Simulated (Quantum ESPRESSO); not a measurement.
# Phonon transport in ZnS (F-43m) with pw.x and phono3py, part 4 of 5

Wanted: κ(T) of ZnS with its sensitivity to mesh, solver and scattering.

Measurements to reproduce:
- thermal conductivity 27 W/m/K near room temperature (given in “Combining the AFLOW GIBBS and Elastic Libraries to efficiently and robustly screen thermo-mechanical properties of solids”, 2017, arXiv:1611.05714)

Quantum ESPRESSO 7.5; DFT LDA, scalar-relativistic, plane waves, GBRV ultrasoft pseudopotentials.

So far. Step 3 (Relaxation): After the last step pw.x solved the final cell once more on a basis chosen for it, which moves the energy without moving the atoms. Step 4 (Self-consistent run): On a basis chosen for the relaxed cell the pressure is 0.066 GPa, small enough for phonons. The relaxed cell has a = 5.292 Å (conventional setting).

The database entry behind the starting cell differs from later determinations by our own check (about 0.1 % short), so it need not match the best structure at ambient conditions.

## (5) Born charges and dielectric tensor

In a polar crystal the Born charges and ε∞ give the long-range dipole term that a finite supercell misses. They are those of this k-mesh and were not tested on a denser one; where the gap is small they converge slowly, and the LO modes with them.

The input, ph.in:

```
phonons
&inputph
   prefix = 'x'
   outdir = './tmp'
   fildyn = 'x.dyn'
   tr2_ph = 1.0d-18
   epsil = .true.
/
0.000000000 0.000000000 0.000000000
```

The input, scf.in:

```
&control
   calculation = 'scf'
   prefix = 'x'
   outdir = './tmp'
   pseudo_dir = './pseudo'
   tprnfor = .true.
   tstress = .true.
/
&system
   ibrav = 0
   nat = 2
   ntyp = 2
   ecutwfc = 45.0
   ecutrho = 270.0
   occupations = 'fixed'
   nbnd = 15
/
&electrons
   conv_thr = 1.0d-12
   mixing_beta = 0.7
   electron_maxstep = 100
/
ATOMIC_SPECIES
 Zn     65.3800  Zn.upf
 S      32.0600  S.upf
CELL_PARAMETERS angstrom
     0.000000000    2.646159995    2.646159995
     2.646159995    0.000000000    2.646159995
     2.646159995    2.646159995    0.000000000
ATOMIC_POSITIONS crystal
 Zn     0.250000000   0.250000000   0.250000000
 S      0.000000000   0.000000000   0.000000000
K_POINTS automatic
 12 12 12 0 0 0
```

On the command line:

```sh
> OMP_NUM_THREADS=1 mpirun -n 8 ph.x -nk 8 -in ph.in > ph.out
```

The program printed:

```text
[banner, memory and clock lines left out]
Program PHONON v.7.5

     ./tmp/x.save/

     IMPORTANT: XC functional enforced from input :
     Exchange-correlation= PZ
                           (   1   1   0   0   0   0   0)
     Any further DFT definition will be discarded
     Please, verify this is what you really want

     G-vector sticks info

     Reading collected, re-writing distributed wavefunctions in ./tmp/

     Number and degeneracy of irreps per q-point
       N         xq(1)         xq(2)         xq(3)   N irreps
       1   0.000000000   0.000000000   0.000000000       2
        3   3

     Calculation of q =    0.0000000   0.0000000   0.0000000

     phonons

     bravais-lattice index     =            0
     lattice parameter (alat)  =       7.0718  a.u.
     unit-cell volume          =     250.0777 (a.u.)^3
     number of atoms/cell      =            2
     number of atomic types    =            2
     kinetic-energy cut-off    =      45.0000  Ry
     charge density cut-off    =     270.0000  Ry
     convergence threshold     =      1.0E-18
     beta                      =       0.7000
     number of iterations used =            4
     Exchange-correlation= PZ
                           (   1   1   0   0   0   0   0)

     celldm(1)=    7.07180  celldm(2)=    0.00000  celldm(3)=    0.00000
     celldm(4)=    0.00000  celldm(5)=    0.00000  celldm(6)=    0.00000

     crystal axes: (cart. coord. in units of alat)
               a(1) = (  0.0000  0.7071  0.7071 )
               a(2) = (  0.7071  0.0000  0.7071 )
               a(3) = (  0.7071  0.7071  0.0000 )

     reciprocal axes: (cart. coord. in units 2 pi/alat)
               b(1) = ( -0.7071  0.7071  0.7071 )
               b(2) = (  0.7071 -0.7071  0.7071 )
               b(3) = (  0.7071  0.7071 -0.7071 )

     Atoms inside the unit cell:

     Cartesian axes

     site n.  atom      mass           positions (alat units)
        1  Zn     65.3800   tau(    1) = (    0.35355    0.35355    0.35355  )
        2  S      32.0600   tau(    2) = (    0.00000    0.00000    0.00000  )

     Computing dynamical matrix for
                    q = (   0.0000000   0.0000000   0.0000000 )

     25 Sym.Ops. (with q -> -q+G )

     G cutoff =  342.0298  (  18883 G-vectors)     FFT grid: ( 40, 40, 40)
     G cutoff =  228.0199  (  10177 G-vectors)  smooth grid: ( 32, 32, 32)
     number of k points=    72
                       cart. coord. in units 2pi/alat
        k(    1) = (   0.0000000   0.0000000   0.0000000), wk =   0.0011574
        k(    2) = (   0.0589256   0.0589256  -0.0589256), wk =   0.0092593
        k(    3) = (   0.1178511   0.1178511  -0.1178511), wk =   0.0092593
        k(    4) = (   0.1767767   0.1767767  -0.1767767), wk =   0.0092593
        k(    5) = (   0.2357023   0.2357023  -0.2357023), wk =   0.0092593
        k(    6) = (   0.2946278   0.2946278  -0.2946278), wk =   0.0092593
        k(    7) = (  -0.3535534  -0.3535534   0.3535534), wk =   0.0046296
        k(    8) = (   0.1178511   0.0000000  -0.0000000), wk =   0.0069444
        k(    9) = (   0.1767767   0.0589256  -0.0589256), wk =   0.0277778
        k(   10) = (   0.2357023   0.1178511  -0.1178511), wk =   0.0277778
        k(   11) = (   0.2946278   0.1767767  -0.1767767), wk =   0.0277778
        k(   12) = (   0.3535534   0.2357023  -0.2357023), wk =   0.0277778
        k(   13) = (  -0.2946278  -0.4124790   0.4124790), wk =   0.0277778
        k(   14) = (  -0.2357023  -0.3535534   0.3535534), wk =   0.0277778
        k(   15) = (  -0.1767767  -0.2946278   0.2946278), wk =   0.0277778
        k(   16) = (  -0.1178511  -0.2357023   0.2357023), wk =   0.0277778
[...]
k(   65) = (  -0.2357023  -0.4714045   0.7071068), wk =   0.0277778
        k(   66) = (  -0.1767767  -0.4124790   0.6481812), wk =   0.0555556
        k(   67) = (  -0.1178511  -0.3535534   0.5892557), wk =   0.0277778
        k(   68) = (  -0.1178511  -0.4714045   0.7071068), wk =   0.0277778
        k(   69) = (  -0.0589256  -0.4124790   0.6481812), wk =   0.0555556
        k(   70) = (   0.0000000  -0.3535534   0.5892557), wk =   0.0277778
        k(   71) = (  -0.7071068   0.2357023   0.0000000), wk =   0.0138889
        k(   72) = (  -0.7071068   0.3535534   0.0000000), wk =   0.0069444

     PseudoPot. # 1 for Zn read from file:
     ./pseudo/Zn.upf
     Pseudo is Ultrasoft, Zval = 20.0
     Using radial grid of  943 points,  6 beta functions with:
                l(1) =   0
                l(2) =   0
                l(3) =   1
                l(4) =   1
                l(5) =   2
                l(6) =   2
     Q(r) pseudized with  8 coefficients,  rinner =    1.100   1.100   1.100
                                                       1.100   1.100

     PseudoPot. # 2 for S  read from file:
     ./pseudo/S.upf
     Pseudo is Ultrasoft + core correction, Zval =  6.0
     Using radial grid of  907 points,  6 beta functions with:
                l(1) =   0
                l(2) =   0
                l(3) =   1
                l(4) =   1
                l(5) =   2
                l(6) =   2
     Q(r) pseudized with  8 coefficients,  rinner =    1.300   1.300   1.300
                                                       1.300   1.300

     Mode symmetry, T_d (-43m)  point group:

     Electric field:
     Dielectric constant
     Born effective charges as d Force / d E

     Atomic displacements:
     There are    2 irreducible representations

     Representation     1      3 modes -  To be done

     Representation     2      3 modes -  To be done

     Alpha used in Ewald sum =   2.6000

     Electric Fields Calculation

      thresh= 1.000E-02 alpha_mix =  0.700 |ddv_scf|^2 =  1.853E-07

      thresh= 4.305E-05 alpha_mix =  0.700 |ddv_scf|^2 =  1.619E-08

      thresh= 1.272E-05 alpha_mix =  0.700 |ddv_scf|^2 =  1.051E-10

      thresh= 1.025E-06 alpha_mix =  0.700 |ddv_scf|^2 =  1.830E-12

      thresh= 1.353E-07 alpha_mix =  0.700 |ddv_scf|^2 =  8.124E-14

      thresh= 2.850E-08 alpha_mix =  0.700 |ddv_scf|^2 =  1.023E-16

      thresh= 1.011E-09 alpha_mix =  0.700 |ddv_scf|^2 =  5.649E-18

      thresh= 2.377E-10 alpha_mix =  0.700 |ddv_scf|^2 =  9.114E-21

     End of electric fields calculation

          Dielectric constant in cartesian axis

          (       6.193663358       0.000000000       0.000000000 )
          (      -0.000000000       6.193663358       0.000000000 )
          (       0.000000000       0.000000000       6.193663358 )

          Effective charges (d Force / dE) in cartesian axis without acoustic sum rule applied (asr)

           atom    1  Zn    Mean Z*:        1.89911
      Ex  (        1.89911        0.00000       -0.00000 )
      Ey  (       -0.00000        1.89911       -0.00000 )
      Ez  (       -0.00000       -0.00000        1.89911 )
           atom    2  S     Mean Z*:       -1.90282
      Ex  (       -1.90282        0.00000        0.00000 )
      Ey  (        0.00000       -1.90282       -0.00000 )
      Ez  (        0.00000        0.00000       -1.90282 )

          Effective charges Sum: Mean:       -0.00371
             -0.00371       -0.00000        0.00000
              0.00000       -0.00371       -0.00000
              0.00000       -0.00000       -0.00371

          Effective charges (d Force / dE) in cartesian axis with asr applied:
           atom    1  Zn    Mean Z*:        1.90096
      E*x (        1.90096        0.00000       -0.00000 )
      E*y (       -0.00000        1.90096       -0.00000 )
      E*z (       -0.00000       -0.00000        1.90096 )
           atom    2  S     Mean Z*:       -1.90096
      E*x (       -1.90096       -0.00000        0.00000 )
      E*y (        0.00000       -1.90096        0.00000 )
      E*z (        0.00000        0.00000       -1.90096 )

     Representation #   1 modes #   1   2   3

     Self-consistent Calculation

      thresh= 1.000E-02 alpha_mix =  0.700 |ddv_scf|^2 =  1.565E-07

      thresh= 3.956E-05 alpha_mix =  0.700 |ddv_scf|^2 =  1.395E-08

      thresh= 1.181E-05 alpha_mix =  0.700 |ddv_scf|^2 =  2.152E-10

      thresh= 1.467E-06 alpha_mix =  0.700 |ddv_scf|^2 =  8.726E-13

      thresh= 9.341E-08 alpha_mix =  0.700 |ddv_scf|^2 =  1.777E-14

      thresh= 1.333E-08 alpha_mix =  0.700 |ddv_scf|^2 =  1.186E-16

      thresh= 1.089E-09 alpha_mix =  0.700 |ddv_scf|^2 =  5.345E-18

      thresh= 2.312E-10 alpha_mix =  0.700 |ddv_scf|^2 =  1.206E-20

     End of self-consistent calculation

     Convergence has been achieved

     Representation #   2 modes #   4   5   6

     Self-consistent Calculation

      thresh= 1.000E-02 alpha_mix =  0.700 |ddv_scf|^2 =  1.113E-05

      thresh= 3.336E-04 alpha_mix =  0.700 |ddv_scf|^2 =  1.165E-07

      thresh= 3.413E-05 alpha_mix =  0.700 |ddv_scf|^2 =  6.545E-09

      thresh= 8.090E-06 alpha_mix =  0.700 |ddv_scf|^2 =  2.592E-10

      thresh= 1.610E-06 alpha_mix =  0.700 |ddv_scf|^2 =  1.659E-12

      thresh= 1.288E-07 alpha_mix =  0.700 |ddv_scf|^2 =  6.156E-15

      thresh= 7.846E-09 alpha_mix =  0.700 |ddv_scf|^2 =  2.550E-16

      thresh= 1.597E-09 alpha_mix =  0.700 |ddv_scf|^2 =  2.784E-18

      thresh= 1.669E-10 alpha_mix =  0.700 |ddv_scf|^2 =  1.164E-20

     End of self-consistent calculation

     Convergence has been achieved

     Number of q in the star =    1
     List of q in the star:
          1   0.000000000   0.000000000   0.000000000

          Dielectric constant in cartesian axis

          (       6.193663358       0.000000000       0.000000000 )
          (      -0.000000000       6.193663358       0.000000000 )
          (       0.000000000       0.000000000       6.193663358 )

          Effective charges (d Force / dE) in cartesian axis without acoustic sum rule applied (asr)

           atom    1  Zn    Mean Z*:        1.89911
      Ex  (        1.89911        0.00000       -0.00000 )
      Ey  (       -0.00000        1.89911       -0.00000 )
      Ez  (       -0.00000       -0.00000        1.89911 )
           atom    2  S     Mean Z*:       -1.90282
      Ex  (       -1.90282        0.00000        0.00000 )
      Ey  (        0.00000       -1.90282       -0.00000 )
      Ez  (        0.00000        0.00000       -1.90282 )

          Effective charges Sum: Mean:       -0.00371
             -0.00371       -0.00000        0.00000
              0.00000       -0.00371       -0.00000
              0.00000       -0.00000       -0.00371

          Effective charges (d Force / dE) in cartesian axis with asr applied:
           atom    1  Zn    Mean Z*:        1.90096
      E*x (        1.90096        0.00000       -0.00000 )
      E*y (       -0.00000        1.90096       -0.00000 )
      E*z (       -0.00000       -0.00000        1.90096 )
           atom    2  S     Mean Z*:       -1.90096
      E*x (       -1.90096       -0.00000        0.00000 )
      E*y (        0.00000       -1.90096        0.00000 )
      E*z (        0.00000        0.00000       -1.90096 )

     Diagonalizing the dynamical matrix

     q = (    0.000000000   0.000000000   0.000000000 )

 **************************************************************************
     freq (    1) =      -0.170614 [THz] =      -5.691083 [cm-1]
     freq (    2) =      -0.170614 [THz] =      -5.691083 [cm-1]
     freq (    3) =      -0.170614 [THz] =      -5.691083 [cm-1]
     freq (    4) =       8.796480 [THz] =     293.418981 [cm-1]
     freq (    5) =       8.796480 [THz] =     293.418981 [cm-1]
     freq (    6) =       8.796480 [THz] =     293.418981 [cm-1]
 **************************************************************************

     Mode symmetry, T_d (-43m)  point group:

     freq (   1-   3) =         -5.7  [cm-1]   --> T_2  G_15 P_4   I+R
     freq (   4-   6) =        293.4  [cm-1]   --> T_2  G_15 P_4   I+R
```

Elapsed: 1.8 min, on 8 MPI ranks of Arm Neoverse V2, shared host; 14 min of CPU time.

This step gave:

```yaml
gamma_frequencies: -5.69, -5.69, -5.69, 293.4, 293.4, 293.4 cm⁻¹ (negative: imaginary)
gamma_symmetry: T_2 G_15 P_4 I+R, T_2 G_15 P_4 I+R, T_2 G_15 P_4 I+R, T_2 G_15 P_4 I+R, T_2 G_15 P_4 I+R, T_2 G_15 P_4 I+R
```

ε∞:

```
6.19 0.00 0.00
0.00 6.19 0.00
0.00 0.00 6.19
```

Born charge (rows field, columns displacement), before the sum rule (e), principal values of the symmetric part by kind of site:

| atom | atoms with these values | low | middle | high | mean |
| --- | --- | --- | --- | --- | --- |
| Zn1 | 1 | 1.90 | 1.90 | 1.90 | 1.90 |
| S2 | 1 | -1.90 | -1.90 | -1.90 | -1.90 |

In full for Zn1:

```
1.90 0.00 0.00
0.00 1.90 0.00
0.00 0.00 1.90
```

The Born charges sum to zero within 0.0037 e; the rest is removed before use. Acoustic frequencies in this log differ from zero by the error of the sum rule, which ph.x does not impose.

[end of part 4 of 5]

[Logs are printed without paths, hosts, clocks, repeated set-up lines and the standing remarks that a program may print on its own settings, such as how far it seeks lower states.]

[Hosts, paths, dates, database ids (printed as entryN), source tags and the programs' standing remarks are cut or masked in the printed files.]

[A step with changed settings may run another functional than the one named; its input shows which.]

[Of the runs on displaced cells, only some may be shown.]
